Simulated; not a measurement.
# Y_Mg in MgF2 (P4_2/mnm), charge 0, part 2 of 2

Aim: the structure, spin and electronic states of Y_Mg in MgF2 (P4_2/mnm) with charge 0. The model is a cell of 72 host atoms with 1 Mg taken out and 1 Y put in.

Plane-wave PAW DFT, PBEsol; relaxation and single points of a defect supercell.

So far: Set-up; Relaxation, PBEsol.

### 3. Single point

Level of this step: plane-wave PAW DFT, PBEsol; single point of a neutral defect supercell on the structure relaxed with PBEsol; PAW set soft_1.

Defect states can disperse in a cell of this size, so the energy is taken again at a 2×2×2 shifted mesh, on the relaxed structure. This run also reports how far each state near the gap is spread, and the spin density at the nuclei.

The sampling is now a 2×2×2 shifted mesh.

Contents of q0_M1.point/input.yaml:

```yaml
crystal:
  checkpoint: "../q0_M1.relax.run"
  host: checkpoint
basis:
  ecutwfc: 420
  xc_grid: 2
hamiltonian:
  xc: pbesol
  pseudopotentials: { kind: paw, paw: { folder: soft_1 }, xc_functional: pbe }
kpoints:
  mp_grid: { grid: [2, 2, 2], shift: [0.5, 0.5, 0.5] }
magnetization:
  spin_polarized: true
  initial_magnetization: 1
  spin_locking: { lock_magnetization: hard }
scf:
  occupations: { method: fermi_dirac, width: 0.01 }
  max_iter: 60
output:
  forces: true
  eigenvalues: true
  charged_corrections:
    epsilon: [2.03, 2.03, 2.06]
    static_epsilon: [5.73, 5.73, 4.84]
    defect_position: [0.5, 0.5, 0.666667]
  eigenstates: { localisation: true }
  populations: true
  efg: {}
  band_densities: [{ bands: [v1, v1] }, { bands: [c1, c1] }]
  write_density: true
  write_potential: true
  volumetric_format: npy
  elf: true
checkpoint:
  read: "../q0_M1.relax.run"
  write: "../q0_M1.point.run"
  compress: false
  write_wavefunctions: false
  write_every: 100000
```

On the command line:

```console
$ dft run input.yaml --threads 4 --pin off --max-ram 7536MiB --backend cpu --events-out ev --progress --plain --runs-dir out
```

Numbers of over 12 decimals in the logs are rounded to 6 here.

The program printed:

```text
[...]
crystal.checkpoint: the structure is that of <dir>, a `relax` run, at its step 6: its result, under pbesol at a charge of 0 e; 72 atoms read, 0 with a starting moment; crystal.structure_sha256 for this input is
Y: output.efg is read without spin–orbit coupling, which moves field gradients at and beside such atoms by some per cent and up to a factor of two; PAW files take it under magnetization.noncollinear and magnetization.spin_orbit
[...]
Crystal: 72 atoms, lattice volume = 791.292 Å³
Basis set: ecut = 420 eV, 15483 PW (Γ), exchange–correlation on 128×128×128 points (8 copies of the dense FFT grid, shifted against one another)
Bands: 361, of which v1, the nominal top of the filled ones, is band 289 counted from 1 (288 counted from 0)
Symmetry: 1 space group operations
[...]
k-points: 4 of 8 (time reversal used)
[...]
Stability of the state it starts from, as read at its close in the collinear treatment: not read negative (Ritz values of 1 − χ₀K, real part plus size of imaginary part, from 0.97 to 1.9, by its mixing steps under no symmetry); [...]
Starting moments: Σ|m| = 1 μB on 72 of 72 sites; this step starts from the density that it was given
[...]
iter 1 solved again at ethr=4.95e-8 eV; its pass at ethr=3.10e-3 eV (dr2=2.86e-4 eV) is discarded
[...]
SCF iter   7: F=-86311.932117 eV  HF=-86311.932117 eV  |F-HF|=6.11e-10  |Δ(HF+E_count)|=   3.42e-9  Δρ=2.29e-7 (↑2.29e-7 ↓2.15e-7)  dr2=9.95e-10  dr2_m=4.06e-11  M=1.000 μB ∫|m|=1.030 μB  ethr=1.54e-12  ⟨swp⟩=6.6  Hψ=13800  notcnv=0
SCF 1 converged in 7 iterations: F = -86311.932117 eV  dr2 = 9.95e-10
[...]
SCF converged after 7 iterations
[...]
Magnetization: 1.0000 μB (289.0000 up, 288.0000 down)
Absolute magnetization: 1.0314 μB (∫|ρ↑−ρ↓|, with the PAW one-centre terms)
[...]
Per-site moments (μB) at R_I (Å): [(0.00114946, 0.819744), (0.000999279, 0.812553), (0.0011804, 0.822667), [... 69 left out ...]
Free energy (F): -86311.932117 eV
[...]
Internal energy: -86311.932117 eV  (E = F + TS)
E sigma→0 (E₀):  -86311.932117 eV
Fermi energy:    9.830657 (↑ 9.940870, ↓ 6.177277) eV
[...]
--- Forces (eV/Å), atoms counted from 1 ---
  atom   1  Mg     0.00187601     0.00197215     0.00053151
  atom   2  Mg     0.00063181    -0.00015310     0.00444541
  [... 12 atoms left out ...]
  atom  15  F     -0.00362353    -0.00310340     0.00116326
  [... 12 atoms left out ...]
  atom  28  F      0.00045274    -0.00121744     0.00670077
  [... 4 atoms left out ...]
  atom  33  F     -0.00571324     0.00337538     0.00036102
  atom  34  F     -0.00147632    -0.00124435    -0.00501145
  [... 13 atoms left out ...]
  atom  48  F      0.00229657     0.00046525     0.00838865
  [... 5 atoms left out ...]
  atom  54  F      0.00104789    -0.00098548    -0.00687081
  [... 1 atom left out ...]
  atom  56  Mg     0.00091640    -0.00009908    -0.00148208
  [... 5 atoms left out ...]
  atom  62  Mg    -0.00010298    -0.00119013     0.00394484
  [... 5 atoms left out ...]
  atom  68  Y      0.00049257    -0.00145846    -0.00430435
  [... 2 atoms left out ...]
  atom  71  F      0.00392325     0.00329111    -0.00081670
  [... 1 atom left out ...]
  max |Σ_I F_I| component: 2.38e-6 eV/Å
--- PAW observables at the nuclei: V_zz in 10²¹ V/m², potentials from the cell's mean, atoms counted from 1 ---
  [... 28 lines on atoms farther from the defect left out ...]
  atom  15  F  V_zz =    -3.740267   η = 0.4828   by run symmetry: allowed
            electrostatic potential = -735.293109 V   contact ρ = 3115.433873 e/Å³   contact ρ_s (e/Å³): all electrons +0.335728, valence +0.341414
  [... 24 lines on atoms farther from the defect left out ...]
  atom  28  F  V_zz =    -3.619109   η = 0.9892   by run symmetry: allowed
[...]
atom  33  F  V_zz =    -4.543645   η = 0.3187   by run symmetry: allowed
[...]
atom  34  F  V_zz =    -3.617753   η = 0.9904   by run symmetry: allowed
[...]
atom  48  F  V_zz =    -3.618291   η = 0.9900   by run symmetry: allowed
[...]
atom  54  F  V_zz =    -3.617432   η = 0.9908   by run symmetry: allowed
[...]
atom  56  Mg V_zz =    +0.570295   η = 0.0990   by run symmetry: allowed
[...]
atom  62  Mg V_zz =    +0.570492   η = 0.0990   by run symmetry: allowed
[...]
atom  68  Y  V_zz =    +6.030137   η = 0.6071   by run symmetry: allowed
[...]
atom  71  F  V_zz =    -3.739024   η = 0.4837   by run symmetry: allowed
[...]
--- Band table (eV; the first three rows and the last of 8) ---
[...]
[... further k-points left out ...]
--- Löwdin populations: 72 sites ---
  site symbol       q [e]    m [muB]
     0     Mg      8.3534     0.0094
     1     Mg      8.3511     0.0080
  [... 12 atoms left out ...]
    14      F      7.6184     0.0005
  [... 12 atoms left out ...]
    27      F      7.6394     0.0075
  [... 4 atoms left out ...]
    32      F      7.7709     0.0063
    33      F      7.6393     0.0075
  [... 13 atoms left out ...]
    47      F      7.6394     0.0075
  [... 5 atoms left out ...]
    53      F      7.6393     0.0075
  [... 1 atom left out ...]
    55     Mg      8.3596     0.0236
  [... 5 atoms left out ...]
    61     Mg      8.3596     0.0236
  [... 5 atoms left out ...]
    67      Y      9.9927     0.5119
  [... 2 atoms left out ...]
    70      F      7.6183     0.0005
  [... 1 atom left out ...]
  spilling = 0.004204 (of n_electrons = 577.000000)
--- Band densities, each state counted as filled ---
  window                                       electrons  max residual (eV)  cut levels
  bands: [v1, v1]                    1.000000 + 1.000000             1.4e-4           0
  bands: [c1, c1]                    1.000000 + 1.000000             1.9e-4           0
```

Wall time 3.5 min (4 threads of Arm Neoverse V2, shared host); peak memory 5.3 GiB.

The column dr2 measures how far the density is from self-consistency, as an energy; F and HF (Harris–Foulkes) agree once it is small.

Under PBEsol at a 2×2×2 shifted mesh the largest force component on this structure is 0.01 eV/Å.

From eigenstates.tsv, first k-point; energies on the run's zero. The participation number counts the atoms that a state is spread over, of 72; bands count from 0.

```csv
spin,band,energy (eV),occupation,participation,largest share on,share
down,282,2.111,1.00,32.2,F29,0.05
down,283,2.118,1.00,28.9,F51,0.05
down,284,2.174,1.00,38.6,F10,0.04
down,285,2.183,1.00,18.5,F3,0.11
down,286,2.222,1.00,21.5,F47,0.07
down,287,2.395,1.00,39.1,F4,0.04
down,288,9.956,0.00,65.7,Y68,0.04
down,289,10.811,0.00,3.9,Y68,0.49
down,290,10.844,0.00,2.7,Y68,0.59
down,291,10.978,0.00,2.8,Y68,0.58
down,292,11.227,0.00,52.3,Y68,0.05
up,283,2.111,1.00,29.0,F51,0.05
up,284,2.168,1.00,38.9,F10,0.04
up,285,2.179,1.00,18.3,F3,0.11
up,286,2.218,1.00,21.2,F47,0.07
up,287,2.391,1.00,38.8,F4,0.04
up,288,9.682,1.00,11.0,Y68,0.27
up,289,10.230,0.00,10.0,Y68,0.30
up,290,10.633,0.00,2.5,Y68,0.61
up,291,10.751,0.00,2.6,Y68,0.60
up,292,11.145,0.00,53.2,F35,0.03
up,293,11.198,0.00,54.4,F3,0.03
```

Under PBEsol at the first k-point of a 2×2×2 shifted mesh, the highest filled state is spin up, spread over 11 of 72 atoms, and the lowest empty one, 0.27 eV above it, is spin down, spread over 66 of 72 atoms.

Valence electrons by atom (Löwdin), nearest atoms first, with the excess over far atoms of the same element, which can also hold differences between inequivalent host sites (the log counts sites from 0):

```csv
atom,distance from the centre (Å),electrons,excess
Y68,0.00,9.993,-
F71,2.14,7.618,-0.159
F15,2.14,7.618,-0.159
F48,2.20,7.639,-0.138
F28,2.20,7.639,-0.138
F54,2.21,7.639,-0.138
F34,2.21,7.639,-0.138
Mg62,3.17,8.360,0.005
```

The largest moments in the atoms' spheres: Y68 0.12, F54 0.01, F48 0.01, F34 0.01, F28 0.01, F51 0.00 μB.

Isotropic hyperfine couplings from the contact spin densities (Fermi contact term with core polarisation, no dipolar part), the largest:

```csv
atom,isotope,distance from the centre (Å),contact spin density (e/Å³),A (MHz)
F51,19F,3.51,0.605,377.0
F35,19F,3.51,0.603,375.9
F53,19F,3.51,0.599,373.3
F33,19F,3.51,0.597,372.4
F54,19F,2.21,0.437,272.6
F48,19F,2.20,0.437,272.3
F34,19F,2.21,0.437,272.3
F28,19F,2.20,0.436,272.1
F71,19F,2.14,0.336,209.4
F15,19F,2.14,0.336,209.3
```

Spin density in the ab plane at fractional z = 0.667, through the centre, with atoms of Mg and F and Y within 0.45 Å of it.

Ten even steps from '_' (0.00 e/Å³) to '@' (0.13 e/Å³), each cell a mean:
```
____________________________________________________
____________________________________________________
____________________________________________________
__________________..________________________________
__________________..________________________________
____________________________________________________
____________________......__________________________
________..______....::::::..________________________
________::..____..::====--..________________________
______________..::--**%%**..________________________
______________..::--##@@++__________________________
______________....::----..::__........______________
________________________....++##==::..______________
__________________________::@@@@++--..______________
__________________________--****==::..____..________
__________________________::----::::..____::________
__________________________..........________________
____________________________________________________
____________________________________________________
________________________________....________________
____________________________________________________
____________________________________________________
____________________________________________________
____________________________________________________
```
Columns run along a (9.3 Å), rows up along b (9.3 Å). Atoms in or near the plane, at fractional coordinates: Mg at (0.00, 0.00), F at (0.34, 0.34), F at (0.15, 0.15), Mg at (0.00, 0.50), F at (0.35, 0.85), F at (0.15, 0.65), Mg at (0.50, 0.00), F at (0.85, 0.35), F at (0.65, 0.15), Y at (0.50, 0.50), F at (0.85, 0.85), F at (0.66, 0.66).

ELF in the ab plane at fractional z = 0.667, through the centre, with atoms of Mg and F and Y within 0.45 Å of it. It is the smooth field of the valence electrons, not physical close to the nuclei.

Values, 13 rows by 16 columns, each cell a mean:
```
0.24 0.07 0.02 0.02 0.25 0.49 0.31 0.20 0.23 0.07 0.02 0.02 0.27 0.53 0.35 0.20
0.03 0.02 0.02 0.11 0.67 0.71 0.76 0.35 0.03 0.02 0.02 0.09 0.66 0.70 0.76 0.38
0.02 0.05 0.11 0.10 0.51 0.73 0.73 0.33 0.02 0.06 0.17 0.12 0.44 0.73 0.74 0.35
0.10 0.56 0.72 0.55 0.15 0.23 0.20 0.07 0.09 0.55 0.74 0.67 0.21 0.18 0.16 0.03
0.18 0.75 0.66 0.76 0.30 0.09 0.18 0.19 0.14 0.57 0.70 0.76 0.38 0.02 0.02 0.02
0.19 0.32 0.64 0.52 0.13 0.12 0.45 0.78 0.75 0.41 0.43 0.46 0.11 0.02 0.03 0.15
0.25 0.12 0.06 0.04 0.06 0.10 0.46 0.77 0.68 0.72 0.14 0.05 0.07 0.17 0.09 0.27
0.11 0.03 0.02 0.08 0.52 0.67 0.40 0.50 0.68 0.50 0.19 0.10 0.52 0.74 0.64 0.19
0.02 0.02 0.02 0.18 0.74 0.65 0.75 0.25 0.08 0.14 0.10 0.13 0.67 0.67 0.77 0.41
0.03 0.26 0.40 0.20 0.38 0.66 0.53 0.14 0.05 0.27 0.43 0.25 0.25 0.57 0.50 0.14
0.22 0.74 0.70 0.70 0.19 0.06 0.03 0.02 0.21 0.73 0.70 0.73 0.24 0.04 0.03 0.01
0.14 0.65 0.73 0.72 0.21 0.02 0.03 0.04 0.13 0.61 0.75 0.72 0.23 0.02 0.03 0.04
0.25 0.16 0.32 0.22 0.03 0.02 0.04 0.25 0.25 0.15 0.28 0.20 0.03 0.02 0.03 0.26
```
Columns run along a (9.3 Å), rows up along b (9.3 Å). Atoms in or near the plane, at fractional coordinates: Mg at (0.00, 0.00), F at (0.34, 0.34), F at (0.15, 0.15), Mg at (0.00, 0.50), F at (0.35, 0.85), F at (0.15, 0.65), Mg at (0.50, 0.00), F at (0.85, 0.35), F at (0.65, 0.15), Y at (0.50, 0.50), F at (0.85, 0.85), F at (0.66, 0.66).

Valence density in the ab plane at fractional z = 0.667, through the centre, with atoms of Mg and F and Y within 0.45 Å of it. It is the smooth field of the valence electrons, not physical close to the nuclei.

Ten steps, logarithmic in the rise over the least value, from '_' (0 e/Å³) to '@' (23 e/Å³), each cell a mean:
```
%%**..____________....--%%%%**..____________....--##
--..__________..----::..::--..__________..--==--::::
____________..--**##++::..____________..--**##**--..
____________..==##%%**--..____________..==##%%##--..
____________..--++**++::______________..::++**++::__
______......__..::--::__________..::......::::::____
____::====--..________________::==**++::..__________
__..==##%%**::______________..--##%%##--..__________
__..==##%%**::__________......--**##**--..__________
....--++++==..______..::------::--==--..____________
##==..::::..________::==++++++--......__________::**
@@##::______________::++++++++==..______________==%%
%%**..____________..::==++++++--..__________....--##
==::__________..::::::--======::..______..------..--
____________..==****==::::::....______..--**##++::..
____________::++%%%%++::______________..==##%%**--__
____________..==####==..______________..--****++::__
______........::----::__________..........::::::____
____::====--..__....__________::====--..____________
__..==####++::______________..==####**::____________
__::++##%%**::______________..==##%%**::____________
....--++++--..____________....--++++--..____________
**==..::::..__________..++**==........__________..++
@@##::________________==@@@@##..________________==@@
```
Columns run along a (9.3 Å), rows up along b (9.3 Å). Atoms in or near the plane, at fractional coordinates: Mg at (0.00, 0.00), F at (0.34, 0.34), F at (0.15, 0.15), Mg at (0.00, 0.50), F at (0.35, 0.85), F at (0.15, 0.65), Mg at (0.50, 0.00), F at (0.85, 0.35), F at (0.65, 0.15), Y at (0.50, 0.50), F at (0.85, 0.85), F at (0.66, 0.66).

From the caveats of place-levels on the PBEsol run of this state at a 2×2×2 shifted mesh, each cut to its opening words:

- charge 0 (1 μB): its displacements don't fall off away from the defect: farther atoms stand 0.014 Å off the host's places

### 4. Summary of results

```
charge                                                                 : 0
total moment                                                           : 1.00 μB, locked in the input
energy gained in the first finished relaxation of this state as set up : 2.16 eV, from the randomly displaced start
largest displacement from the ideal sites                              : 0.23 Å
neighbours of Y68                                                      : F 2.14, F 2.14, F 2.20, F 2.20, F 2.21, F 2.21 Å
move of Y68 off its site                                               : 0.00 Å
highest filled state at the first k-point                              : spin up, spread over 11 of 72 atoms
lowest empty state at the first k-point                                : 0.27 eV above it, spin down, spread over 66 of 72 atoms
largest contact hyperfine coupling                                     : 377 MHz (19F, F51)
```

In words: At charge 0 the cell relaxes by 2.16 eV from its start (a figure that depends in part on that start) in its first finished relaxation; after the last one (PBEsol) atoms stand up to 0.23 Å from the ideal sites; at the first k-point the highest filled state is spread over 11 of 72 atoms and the lowest empty one lies 0.27 eV above it. place-levels (PBEsol) holds charge 0 at 1 μB, and puts (+1/0) at 6.90 eV and (0/−1) at 6.99 eV (with band filling) above the valence top, with a gap of 6.89 eV. The energy fell by 2.162 eV from the randomly displaced start; against the sites as typed, F48 ends farthest off, by 0.23 Å. What this leaves open: PBEsol makes the gap too small and tends to spread out bound carriers.

[Logs are printed without paths, hosts, clocks, repeated set-up lines and the standing remarks that a program may print on its own settings, such as how far it seeks lower states.]

[Hosts, paths, dates, database ids (printed as entryN), source tags and the programs' standing remarks are cut or masked in the printed files.]

[A defect's name tells the site on which it was built; relaxed atoms can leave that site.]

[For some hosts the program warned that the k-mesh of the response run may be too coarse for force constants and the static dielectric constant; such warnings are not shown here.]
